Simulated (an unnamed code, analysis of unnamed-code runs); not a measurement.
## The self-interstitial Li_i (6-fold void) in Li2ZnCl4 (Fd-3m) at charge −1

How does the lattice of Li2ZnCl4 (Fd-3m) respond to Li_i (6-fold void) at charge −1, and which states lie at the filling edge? The model is a cell of 56 host atoms with 1 Li put in.

Main program and level: unnamed code; plane-wave PAW DFT, PBEsol; relaxation and single points of a defect supercell at fixed charge in a uniform background.

## (1) Set-up

The cell holds 57 atoms: 17 Li, 8 Zn and 32 Cl. Cell: a = 10.232 Å, b = 10.232 Å, c = 10.232 Å, α = 90.0°, β = 90.0°, γ = 90.0°. It derives from Li2ZnCl4 (space group Fd-3m). Nearest the centre at fractional (0.500, 0.500, 0.753): Li57 at 0.00 Å, Cl26 at 2.22 Å, Cl51 at 2.22 Å, Cl29 at 2.22 Å, Cl48 at 2.22 Å, Li12 at 2.23 Å, Li1 at 2.23 Å, Zn20 at 2.52 Å. The cell carries charge −1.

Known beforehand: the electronic dielectric constant, 3.24, and the static one, 8.04, from a response run on this crystal (DFPT, PBEsol) at that run's own cell.

The cell's shortest repeat is 10.2 Å.

## (2) Relaxing the atoms, PBEsol

Random displacements of about 0.05 Å break the site symmetry at the start, so that the relaxation can reach a distorted minimum if there is one. Forces are taken at the zone centre alone. The cell holds 1 electron more than the neutral one, with a uniform background that keeps it neutral on the whole.

qm1.relax_smeared/input.yaml

```yaml
crystal:
  lattice:
    - [10.23227833, 0.0, 0.0]
    - [0.0, 10.23227833, 0.0]
    - [0.0, 0.0, 10.23227833]
  atoms:
    - { symbol: Li, position: [0.375, 0.375, 0.625] }
    - { symbol: Li, position: [0.375, 0.875, 0.125] }
    - { symbol: Li, position: [0.875, 0.375, 0.125] }
    - { symbol: Li, position: [0.875, 0.875, 0.625] }
    - { symbol: Li, position: [0.375, 0.125, 0.875] }
    - { symbol: Li, position: [0.375, 0.625, 0.375] }
    - { symbol: Li, position: [0.875, 0.125, 0.375] }
    - { symbol: Li, position: [0.875, 0.625, 0.875] }
    - { symbol: Li, position: [0.125, 0.125, 0.625] }
    - { symbol: Li, position: [0.125, 0.625, 0.125] }
    - { symbol: Li, position: [0.625, 0.125, 0.125] }
    - { symbol: Li, position: [0.625, 0.625, 0.625] }
    - { symbol: Li, position: [0.125, 0.375, 0.875] }
    - { symbol: Li, position: [0.125, 0.875, 0.375] }
    - { symbol: Li, position: [0.625, 0.375, 0.375] }
    - { symbol: Li, position: [0.625, 0.875, 0.875] }
    - { symbol: Zn, position: [0.0, 0.0, 0.0] }
    - { symbol: Zn, position: [0.0, 0.5, 0.5] }
    - { symbol: Zn, position: [0.5, 0.0, 0.5] }
    - { symbol: Zn, position: [0.5, 0.5, 0.0] }
    - { symbol: Zn, position: [0.25, 0.25, 0.25] }
    - { symbol: Zn, position: [0.25, 0.75, 0.75] }
    - { symbol: Zn, position: [0.75, 0.25, 0.75] }
    - { symbol: Zn, position: [0.75, 0.75, 0.25] }
    - { symbol: Cl, position: [0.37837204, 0.12162796, 0.12162796] }
    - { symbol: Cl, position: [0.37837204, 0.62162796, 0.62162796] }
    - { symbol: Cl, position: [0.87837204, 0.12162796, 0.62162796] }
    - { symbol: Cl, position: [0.87837204, 0.62162796, 0.12162796] }
    - { symbol: Cl, position: [0.37162796, 0.37162796, 0.87162796] }
    - { symbol: Cl, position: [0.37162796, 0.87162796, 0.37162796] }
    - { symbol: Cl, position: [0.87162796, 0.37162796, 0.37162796] }
    - { symbol: Cl, position: [0.87162796, 0.87162796, 0.87162796] }
    - { symbol: Cl, position: [0.37837204, 0.37837204, 0.37837204] }
    - { symbol: Cl, position: [0.37837204, 0.87837204, 0.87837204] }
    - { symbol: Cl, position: [0.87837204, 0.37837204, 0.87837204] }
    - { symbol: Cl, position: [0.87837204, 0.87837204, 0.37837204] }
    - { symbol: Cl, position: [0.37162796, 0.12837204, 0.62837204] }
    - { symbol: Cl, position: [0.37162796, 0.62837204, 0.12837204] }
    - { symbol: Cl, position: [0.87162796, 0.12837204, 0.12837204] }
    - { symbol: Cl, position: [0.87162796, 0.62837204, 0.62837204] }
    - { symbol: Cl, position: [0.12837204, 0.37162796, 0.62837204] }
    - { symbol: Cl, position: [0.12837204, 0.87162796, 0.12837204] }
    - { symbol: Cl, position: [0.62837204, 0.37162796, 0.12837204] }
    - { symbol: Cl, position: [0.62837204, 0.87162796, 0.62837204] }
    - { symbol: Cl, position: [0.12837204, 0.12837204, 0.87162796] }
    - { symbol: Cl, position: [0.12837204, 0.62837204, 0.37162796] }
    - { symbol: Cl, position: [0.62837204, 0.12837204, 0.37162796] }
    - { symbol: Cl, position: [0.62837204, 0.62837204, 0.87162796] }
    - { symbol: Cl, position: [0.12162796, 0.37837204, 0.12162796] }
    - { symbol: Cl, position: [0.12162796, 0.87837204, 0.62162796] }
    - { symbol: Cl, position: [0.62162796, 0.37837204, 0.62162796] }
    - { symbol: Cl, position: [0.62162796, 0.87837204, 0.12162796] }
    - { symbol: Cl, position: [0.12162796, 0.12162796, 0.37837204] }
    - { symbol: Cl, position: [0.12162796, 0.62162796, 0.87837204] }
    - { symbol: Cl, position: [0.62162796, 0.12162796, 0.87837204] }
    - { symbol: Cl, position: [0.62162796, 0.62162796, 0.37837204] }
    - { symbol: Li, position: [0.5, 0.5, 0.753276] }
  host:
    repeats: [1, 1, 1]
    atoms:
      - { symbol: Li, position: [0.375, 0.375, 0.625] }
      - { symbol: Li, position: [0.375, 0.875, 0.125] }
      # ... 54 more atoms of the perfect host
total_charge: -1
basis:
  ecutwfc: 420
  xc_grid: 2
hamiltonian:
  xc: pbesol
  pseudopotentials: { kind: paw, paw: { folder: soft_1 }, xc_functional: pbe }
kpoints:
  mp_grid: { grid: [1, 1, 1] }
scf:
  occupations: { method: fermi_dirac, width: 0.01 }
  max_iter: 80
output:
  forces: true
  charged_corrections:
    epsilon: 3.24
    static_epsilon: 8.04
    defect_position: [0.5, 0.5, 0.753276]
relax:
  f_tol: 0.01
  max_steps: 80
  random_displacement: { amplitude: 0.05, seed: 5929 }
checkpoint:
  write: "../qm1.relax_smeared.run"
  compress: false
  write_wavefunctions: true
  write_every: 100000
```

Launch:

```bash
$ dft run input.yaml --threads 4 --pin off --max-ram 7536MiB --backend cpu --events-out ev --progress --plain --runs-dir out
```

Numbers of over 12 decimals in the logs are rounded to 6 here.

What it wrote:

```text
[... repeated set-up lines and file paths are left out, and long positions are rounded to six places ...]
Engine: dft, aarch64-unknown-linux-gnu
Pseudopotentials: kind: paw
Pseudopotential: Li, paw, valence charge 3, recommended cutoff 420 eV (normal), soft_1/Li.paw
Pseudopotential: Zn, paw, valence charge 12, recommended cutoff 420 eV (normal), soft_1/Zn.paw
Pseudopotential: Cl, paw, valence charge 7, recommended cutoff 420 eV (normal), soft_1/Cl.paw
Functional definition: PBEsol
  exchange = pbesol_x
  correlation = pbesol_c
Crystal: 57 atoms, lattice volume = 1071.315 Å³
Basis set: ecut = 420 eV, 20863 PW (Γ), exchange–correlation on 144×144×144 points (8 copies of the dense FFT grid, shifted against one another)
Bands: 243, of which v1, the nominal top of the filled ones, is band 186 counted from 1 (185 counted from 0)
Symmetry: 1 space group operations
k-points: 1
Non-local potential: Li, projectors of the file, l = 0: 3, l = 1: 2, l = 2: 1
Non-local potential: Zn, projectors of the file, l = 0: 2, l = 1: 2, l = 2: 3, l = 3: 1
Non-local potential: Cl, projectors of the file, l = 0: 2, l = 1: 2, l = 2: 1
PAW form: soft (Blöchl's): semilocal exchange-correlation on the pseudo side does not see the compensation charge
PAW frozen core: Zn, regenerated for the run's functional, and the local potential with it (the file was generated under x = pbe(κ = 0.804, μ = 0.219515), c = pbe(β = 0.066725))
PAW frozen core: Cl, regenerated for the run's functional, and the local potential with it (the file was generated under x = pbe(κ = 0.804, μ = 0.219515), c = pbe(β = 0.066725))
PAW one-centre angular grid: Li, 110 points (default); XC on 64 Gauss nodes
PAW one-centre angular grid: Zn, 590 points (default); XC on 64 Gauss nodes
PAW one-centre angular grid: Cl, 110 points (default); XC on 64 Gauss nodes
Initial density: superposition of atomic densities (chi_scale 0.1, normalization cell, long waves kept (reshape's long-wave potential 0.22 eV rms))
Initial wavefunctions: pseudopotential atomic-orbital guess
Functional: x = pbesol(κ = 0.804, μ = 0.123457), c = pbesol(β = 0.046)
SCF iter   1: F=—  HF=-63738.152869 eV  |F-HF|=—  |Δ(HF+E_count)|=         —  Δρ=7.99e-2  dr2=4.79e1  ethr=3.10e-3  ⟨swp⟩=8.0  Hψ=1294  notcnv=0  defer=45
preconditioner: auto → Resta (q_TF=auto, 2.287 Å⁻¹)  ε∞=3.4  [insulator: Δε(μ)=0.164 eV  Ē_g=13.472 eV  σ=0.010 eV  W_gap=1.00  n_scr=202 (ndim 8)  ℏωp=20.9 eV  f_vac=0.000  D(μ)=0.11/eV (n_scr^D=0)  ε∞_Penn≈3.4]
SCF iter   2: F=—  HF=-63723.203116 eV  |F-HF|=—  |Δ(HF+E_count)|=    1.49e1  Δρ=1.45e-2  dr2=3.31e0  ethr=3.10e-3  ⟨swp⟩=3.0  Hψ=567  notcnv=0  defer=47
SCF iter   3: F=—  HF=-63721.568496 eV  |F-HF|=—  |Δ(HF+E_count)|=    1.63e0  Δρ=1.12e-2  dr2=1.87e0  ethr=8.91e-4  ⟨swp⟩=3.0  Hψ=436  notcnv=0  defer=47
SCF iter   4: F=—  HF=-63721.400882 eV  |F-HF|=—  |Δ(HF+E_count)|=   1.68e-1  Δρ=5.90e-3  dr2=9.39e-1  ethr=5.03e-4  ⟨swp⟩=3.0  Hψ=352  notcnv=0  defer=47
SCF iter   5: F=—  HF=-63721.385654 eV  |F-HF|=—  |Δ(HF+E_count)|=   1.52e-2  Δρ=4.36e-3  dr2=1.36e-1  ethr=2.52e-4  ⟨swp⟩=3.0  Hψ=346  notcnv=0  defer=47
SCF iter   6: F=—  HF=-63721.424913 eV  |F-HF|=—  |Δ(HF+E_count)|=   3.93e-2  Δρ=1.37e-3  dr2=4.34e-2  ethr=3.65e-5  ⟨swp⟩=3.0  Hψ=436  notcnv=0  defer=47
SCF iter   7: F=—  HF=-63721.421305 eV  |F-HF|=—  |Δ(HF+E_count)|=   3.61e-3  Δρ=8.11e-4  dr2=7.57e-3  ethr=1.17e-5  ⟨swp⟩=2.0  Hψ=342  notcnv=0  defer=47
SCF iter   8: F=—  HF=-63721.419957 eV  |F-HF|=—  |Δ(HF+E_count)|=   1.35e-3  Δρ=2.72e-4  dr2=6.58e-4  ethr=2.03e-6  ⟨swp⟩=2.0  Hψ=343  notcnv=0  defer=47
SCF iter   9: F=—  HF=-63721.422477 eV  |F-HF|=—  |Δ(HF+E_count)|=   2.52e-3  Δρ=1.47e-4  dr2=1.25e-4  ethr=1.77e-7  ⟨swp⟩=2.0  Hψ=343  notcnv=0  defer=47
SCF iter  10: F=—  HF=-63721.422448 eV  |F-HF|=—  |Δ(HF+E_count)|=   2.92e-5  Δρ=5.71e-5  dr2=4.53e-5  ethr=3.36e-8  ⟨swp⟩=2.0  Hψ=333  notcnv=0  defer=47
SCF iter  11: F=-63721.422446 eV  HF=-63721.422446 eV  |F-HF|=2.73e-8  |Δ(HF+E_count)|=   1.48e-6  Δρ=1.23e-5  dr2=2.20e-6  ethr=6.72e-10  ⟨swp⟩=3.0  Hψ=915  notcnv=0
SCF 1 converged in 11 iterations: F = -63721.422446 eV  dr2 = 2.20e-6
  greatest PAW one-centre occupation: 1.000 electrons in one spin orbital (limit 2), on the Li atom at site 56 (counted from 0), in its partial waves of l = 0
relax step   1: F+E_penalty+E_count = -63721.42244621 eV  Δ(F+E_penalty+E_count) = +0.000e0 eV  max|allowed force component| = 1.422e0 eV/Å  Δτ_max = 0.0000 Å  (11 SCF iters, dr2 threshold 2.50e-6 eV, accepted)
[... the SCF cycles and remarks between the steps are left out from here to the last step ...]
relax step   2: F+E_penalty+E_count = -63722.35005525 eV  Δ(F+E_penalty+E_count) = -9.276e-1 eV  max|allowed force component| = 8.187e-1 eV/Å  Δτ_max = 0.1804 Å  (6 SCF iters, dr2 threshold 1.00e-4 eV, accepted)
relax step   3: F+E_penalty+E_count = -63722.73093155 eV  Δ(F+E_penalty+E_count) = -3.809e-1 eV  max|allowed force component| = 1.694e-1 eV/Å  Δτ_max = 0.2000 Å  (6 SCF iters, dr2 threshold 4.19e-5 eV, accepted)
relax step   4: F+E_penalty+E_count = -63722.77901216 eV  Δ(F+E_penalty+E_count) = -4.808e-2 eV  max|allowed force component| = 6.283e-2 eV/Å  Δτ_max = 0.1036 Å  (7 SCF iters, dr2 threshold 1.79e-6 eV, accepted)
relax step   5: F+E_penalty+E_count = -63722.82282181 eV  Δ(F+E_penalty+E_count) = -4.381e-2 eV  max|allowed force component| = 1.421e-1 eV/Å  Δτ_max = 0.1030 Å  (9 SCF iters, dr2 threshold 2.47e-7 eV, accepted)
relax step   6: F+E_penalty+E_count = -63722.88465630 eV  Δ(F+E_penalty+E_count) = -6.183e-2 eV  max|allowed force component| = 1.706e-1 eV/Å  Δτ_max = 0.0742 Å  (8 SCF iters, dr2 threshold 2.78e-6 eV, accepted)
relax step   7: F+E_penalty+E_count = -63723.02415982 eV  Δ(F+E_penalty+E_count) = -1.395e-1 eV  max|allowed force component| = 3.203e-1 eV/Å  Δτ_max = 0.1950 Å  (7 SCF iters, dr2 threshold 2.91e-5 eV, accepted)
relax step   8: F+E_penalty+E_count = -63723.06917159 eV  Δ(F+E_penalty+E_count) = -4.501e-2 eV  max|allowed force component| = 2.714e-1 eV/Å  Δτ_max = 0.1948 Å  (6 SCF iters, dr2 threshold 1.00e-4 eV, accepted)
relax step   9: F+E_penalty+E_count = -63723.16042761 eV  Δ(F+E_penalty+E_count) = -9.126e-2 eV  max|allowed force component| = 1.236e-1 eV/Å  Δτ_max = 0.2000 Å  (6 SCF iters, dr2 threshold 5.29e-5 eV, accepted)
relax step  10: F+E_penalty+E_count = -63723.10603551 eV  Δ(F+E_penalty+E_count) = +5.439e-2 eV  max|allowed force component| = 1.400e-1 eV/Å  Δτ_max = 0.2000 Å  (8 SCF iters, dr2 threshold 3.17e-6 eV, rejected (line search))
relax step  11: F+E_penalty+E_count = -63723.17676244 eV  Δ(F+E_penalty+E_count) = -1.633e-2 eV  max|allowed force component| = 1.188e-1 eV/Å  Δτ_max = 0.0423 Å  (9 SCF iters, accepted)
relax step  12: F+E_penalty+E_count = -63723.18460662 eV  Δ(F+E_penalty+E_count) = -7.844e-3 eV  max|allowed force component| = 3.390e-2 eV/Å  Δτ_max = 0.0569 Å  (6 SCF iters, dr2 threshold 2.93e-6 eV, accepted)
SCF iter   1: F=—  HF=-63723.187861 eV  |F-HF|=—  |Δ(HF+E_count)|=         —  Δρ=1.02e-3  dr2=6.40e-3  ethr=3.52e-5  ⟨swp⟩=7.0  Hψ=754  notcnv=0  defer=52
SCF iter   2: F=—  HF=-63723.186538 eV  |F-HF|=—  |Δ(HF+E_count)|=   1.32e-3  Δρ=5.27e-4  dr2=1.49e-3  ethr=1.72e-6  ⟨swp⟩=2.0  Hψ=421  notcnv=0  defer=52
SCF iter   3: F=—  HF=-63723.186277 eV  |F-HF|=—  |Δ(HF+E_count)|=   2.61e-4  Δρ=1.01e-4  dr2=7.09e-5  ethr=4.01e-7  ⟨swp⟩=2.0  Hψ=333  notcnv=0  defer=52
SCF iter   4: F=—  HF=-63723.187655 eV  |F-HF|=—  |Δ(HF+E_count)|=   1.38e-3  Δρ=5.75e-5  dr2=2.35e-5  ethr=1.91e-8  ⟨swp⟩=2.0  Hψ=377  notcnv=0  defer=52
SCF iter   5: F=—  HF=-63723.187649 eV  |F-HF|=—  |Δ(HF+E_count)|=   5.94e-6  Δρ=2.00e-5  dr2=3.66e-6  ethr=6.31e-9  ⟨swp⟩=2.0  Hψ=325  notcnv=0  defer=52
SCF iter   6: F=—  HF=-63723.187649 eV  |F-HF|=—  |Δ(HF+E_count)|=   2.58e-7  Δρ=6.91e-6  dr2=4.32e-7  ethr=9.83e-10  ⟨swp⟩=2.0  Hψ=328  notcnv=0  defer=52
SCF iter   7: F=—  HF=-63723.187649 eV  |F-HF|=—  |Δ(HF+E_count)|=   3.57e-8  Δρ=4.71e-6  dr2=1.36e-7  ethr=2.69e-11  ⟨swp⟩=5.0  Hψ=875  notcnv=0
SCF iter   8: F=-63723.187649 eV  HF=-63723.187649 eV  |F-HF|=1.01e-9  |Δ(HF+E_count)|=   5.49e-8  Δρ=7.08e-7  dr2=5.54e-9  ethr=2.69e-11  ⟨swp⟩=4.0  Hψ=739  notcnv=0
SCF 13 converged in 8 iterations: F = -63723.187649 eV  dr2 = 5.54e-9
relax step  13: F+E_penalty+E_count = -63723.18764888 eV  Δ(F+E_penalty+E_count) = -3.042e-3 eV  max|allowed force component| = 9.661e-3 eV/Å  Δτ_max = 0.0166 Å  (8 SCF iters, accepted)
NSCF: frozen V_eff on 1 k-points
the band table was solved once a step of the walk had ended and its energy, with any forces and stress, was formed, with the checks that follow a solve (1223 applications of the Hamiltonian). They found nothing against the state; [...]
SCF converged after 8 iterations
Free energy (F): -63723.187649 eV
Harris-Foulkes:  -63723.187649 eV  (|F-HF|=1.01e-9)
Internal energy: -63723.187649 eV  (E = F + TS)
E sigma→0 (E₀):  -63723.187649 eV
Fermi energy:    6.009028 eV
--- Per-component energies (eV) ---
  E_band       = -2144.719624
  E_kinetic    = 6374.124052
  E_local      = -28058.110804  (includes V_loc(G=0)·N_el)
  E_nonlocal   = 7273.041652
  E_hartree    = 10183.279473
  E_xc         = -4193.541304
  E_vxc        = -4341.713865  (∫ρ·V_xc dr)
  E_paw        = -35810.721788  (= ΣΔE_a)
  E_vpaw       = -3758.625512  (= ΣTr[D̂ρ^β])
  E_aug_tail   = 0.005834  (compensation charges beyond the density's cutoff)
  E_ewald      = -19500.153441
  E_core_change = 8.888677  (= ΣΔE_core)
  E_smearing   = -0.000000  (= −TS)
  E_closure    = 0.000000  (closes the sum)
  E_deformation_potential = -10.913734  (in the stress; not in F)
  Σ components = -63723.187649   (vs F -63723.187649, Δ=0.00e0)
--- Forces (eV/Å), atoms counted from 1 ---
  atom   1  Li    -0.00086128    -0.00101147    -0.00030614
  atom   2  Li     0.00101723    -0.00227906    -0.00134204
  [... 9 atoms left out ...]
  atom  12  Li     0.00139618     0.00122182     0.00019500
  [... 7 atoms left out ...]
  atom  20  Zn    -0.00243893     0.00189200    -0.00220944
  [... 1 atom left out ...]
  atom  22  Zn     0.00322298    -0.00422582    -0.00567247
  atom  23  Zn    -0.00455875     0.00342040    -0.00339304
  [... 2 atoms left out ...]
  atom  26  Cl     0.00131485    -0.00127612    -0.00019392
  [... 2 atoms left out ...]
  atom  29  Cl     0.00077995     0.00010072    -0.00504954
  [... 18 atoms left out ...]
  atom  48  Cl     0.00229896     0.00134737    -0.00715048
  [... 2 atoms left out ...]
  atom  51  Cl    -0.00335921     0.00327374     0.00079260
  [... 5 atoms left out ...]
  atom  57  Li     0.00088504    -0.00291685    -0.00231976
  max |Σ_I F_I| component: 1.12e-5 eV/Å
--- Charged-cell corrections in eV (Makov–Payne, q = -1.000 e, ε = 8.040) ---
  F (periodic)     = -63723.187649  (uncorrected; the corrections below are reported, never added to it)
  E_corr1          = +0.248312  (monopole, q²α_M/2εL)
  F Makov-Payne    = -63722.939337  (F + E_corr1; no measured alignment; for a localised charge, not one spread in a band: unchecked)
  no potential alignment in this run, which stands beside a crystal: run the host's input off dft write-host-input, and read the two finished runs by dft place-levels (neither reads a slab, a wire or a sheet, whose cell leaves a vacuum)
--- Band table (eV) ---
  k-point 0: bands = ["-40.7361", "-40.7353", "-40.7178", "-40.7173", [... 235 left out ...] "11.9591", "11.9868", "12.0100", "12.0583"]
--- Relaxed structure (13 steps of the walk, 12 accepted, 0 SCFs on fresh bases) ---
  F+E_penalty+E_count = -63723.18764888 eV   max|allowed force component| = 9.661e-3 eV/Å
  atoms:
    - { symbol: Li, position: [0.351578, 0.351377, 0.608106] }
    - { symbol: Li, position: [0.371159, 0.876287, 0.129150] }
    [... 9 atoms left out ...]
    - { symbol: Li, position: [0.648673, 0.648478, 0.608189] }
    [... 7 atoms left out ...]
    - { symbol: Zn, position: [0.500203, 0.499718, 0.032535] }
    [... 1 atom left out ...]
    - { symbol: Zn, position: [0.248326, 0.751756, 0.753590] }
    - { symbol: Zn, position: [0.751845, 0.248294, 0.753537] }
    [... 2 atoms left out ...]
    - { symbol: Cl, position: [0.380107, 0.619999, 0.627294] }
    [... 2 atoms left out ...]
    - { symbol: Cl, position: [0.346126, 0.346036, 0.840045] }
    [... 18 atoms left out ...]
    - { symbol: Cl, position: [0.653979, 0.653915, 0.840205] }
    [... 2 atoms left out ...]
    - { symbol: Cl, position: [0.620054, 0.380079, 0.627317] }
    [... 5 atoms left out ...]
    - { symbol: Li, position: [0.499844, 0.500243, 0.793102] }
```

Elapsed: 76 s, on 4 threads of Arm Neoverse V1, shared host; peak memory 1.1 GiB; 4.7 min of CPU time.

Relaxation path:

| step | energy less that of the first step (eV) | largest force component (eV/Å) |
| --- | --- | --- |
| 1 | 0.0000 | 1.4216 |
| 2 | -0.9276 | 0.8187 |
| 3 | -1.3085 | 0.1694 |
| 4 | -1.3566 | 0.0628 |
| 5 | -1.4004 | 0.1421 |
| 6 | -1.4622 | 0.1706 |
| 7 | -1.6017 | 0.3203 |
| 8 | -1.6467 | 0.2714 |
| 9 | -1.7380 | 0.1236 |
| 10 | -1.6836 | 0.1400 |
| 11 | -1.7543 | 0.1188 |
| 12 | -1.7622 | 0.0339 |
| 13 | -1.7652 | 0.0097 |

Relaxation step 10 was tried and not accepted.

The atoms that moved most (Å, from the sites as typed, ahead of the random displacement, the mean shift of all atoms taken out):

| atom | dx | dy | dz | length |
| --- | --- | --- | --- | --- |
| Cl29 | -0.262 | -0.262 | -0.321 | 0.490 |
| Cl48 | 0.261 | 0.261 | -0.319 | 0.488 |
| Cl43 | 0.237 | -0.237 | 0.264 | 0.427 |
| Cl38 | -0.236 | 0.236 | 0.263 | 0.425 |
| Li57 | -0.003 | 0.003 | 0.410 | 0.410 |
| Li1 | -0.241 | -0.242 | -0.171 | 0.381 |
| Li12 | 0.241 | 0.240 | -0.170 | 0.380 |
| Zn20 | 0.001 | -0.003 | 0.335 | 0.335 |

The largest force component ends at 0.0097 eV/Å, within the tolerance of 0.01 eV/Å. The energy fell by 1.77 eV, counted from the randomly displaced start.

Neighbours of Li57 at the end:

| atom | distance (Å) |
| --- | --- |
| Cl48 | 2.279 |
| Cl29 | 2.279 |
| Cl26 | 2.425 |
| Cl51 | 2.429 |
| Zn20 | 2.450 |
| Li12 | 2.864 |
| Li1 | 2.864 |
| Zn22 | 3.662 |
| Zn23 | 3.669 |

[end of part 1 of 2]

[Logs are printed without paths, hosts, clocks, repeated set-up lines and the standing remarks that a program may print on its own settings, such as how far it seeks lower states.]

[Hosts, paths, dates, database ids (printed as entryN), source tags and the programs' standing remarks are cut or masked in the printed files.]

[A defect's name tells the site on which it was built; relaxed atoms can leave that site.]

[For some hosts the program warned that the k-mesh of the response run may be too coarse for force constants and the static dielectric constant; such warnings are not shown here.]
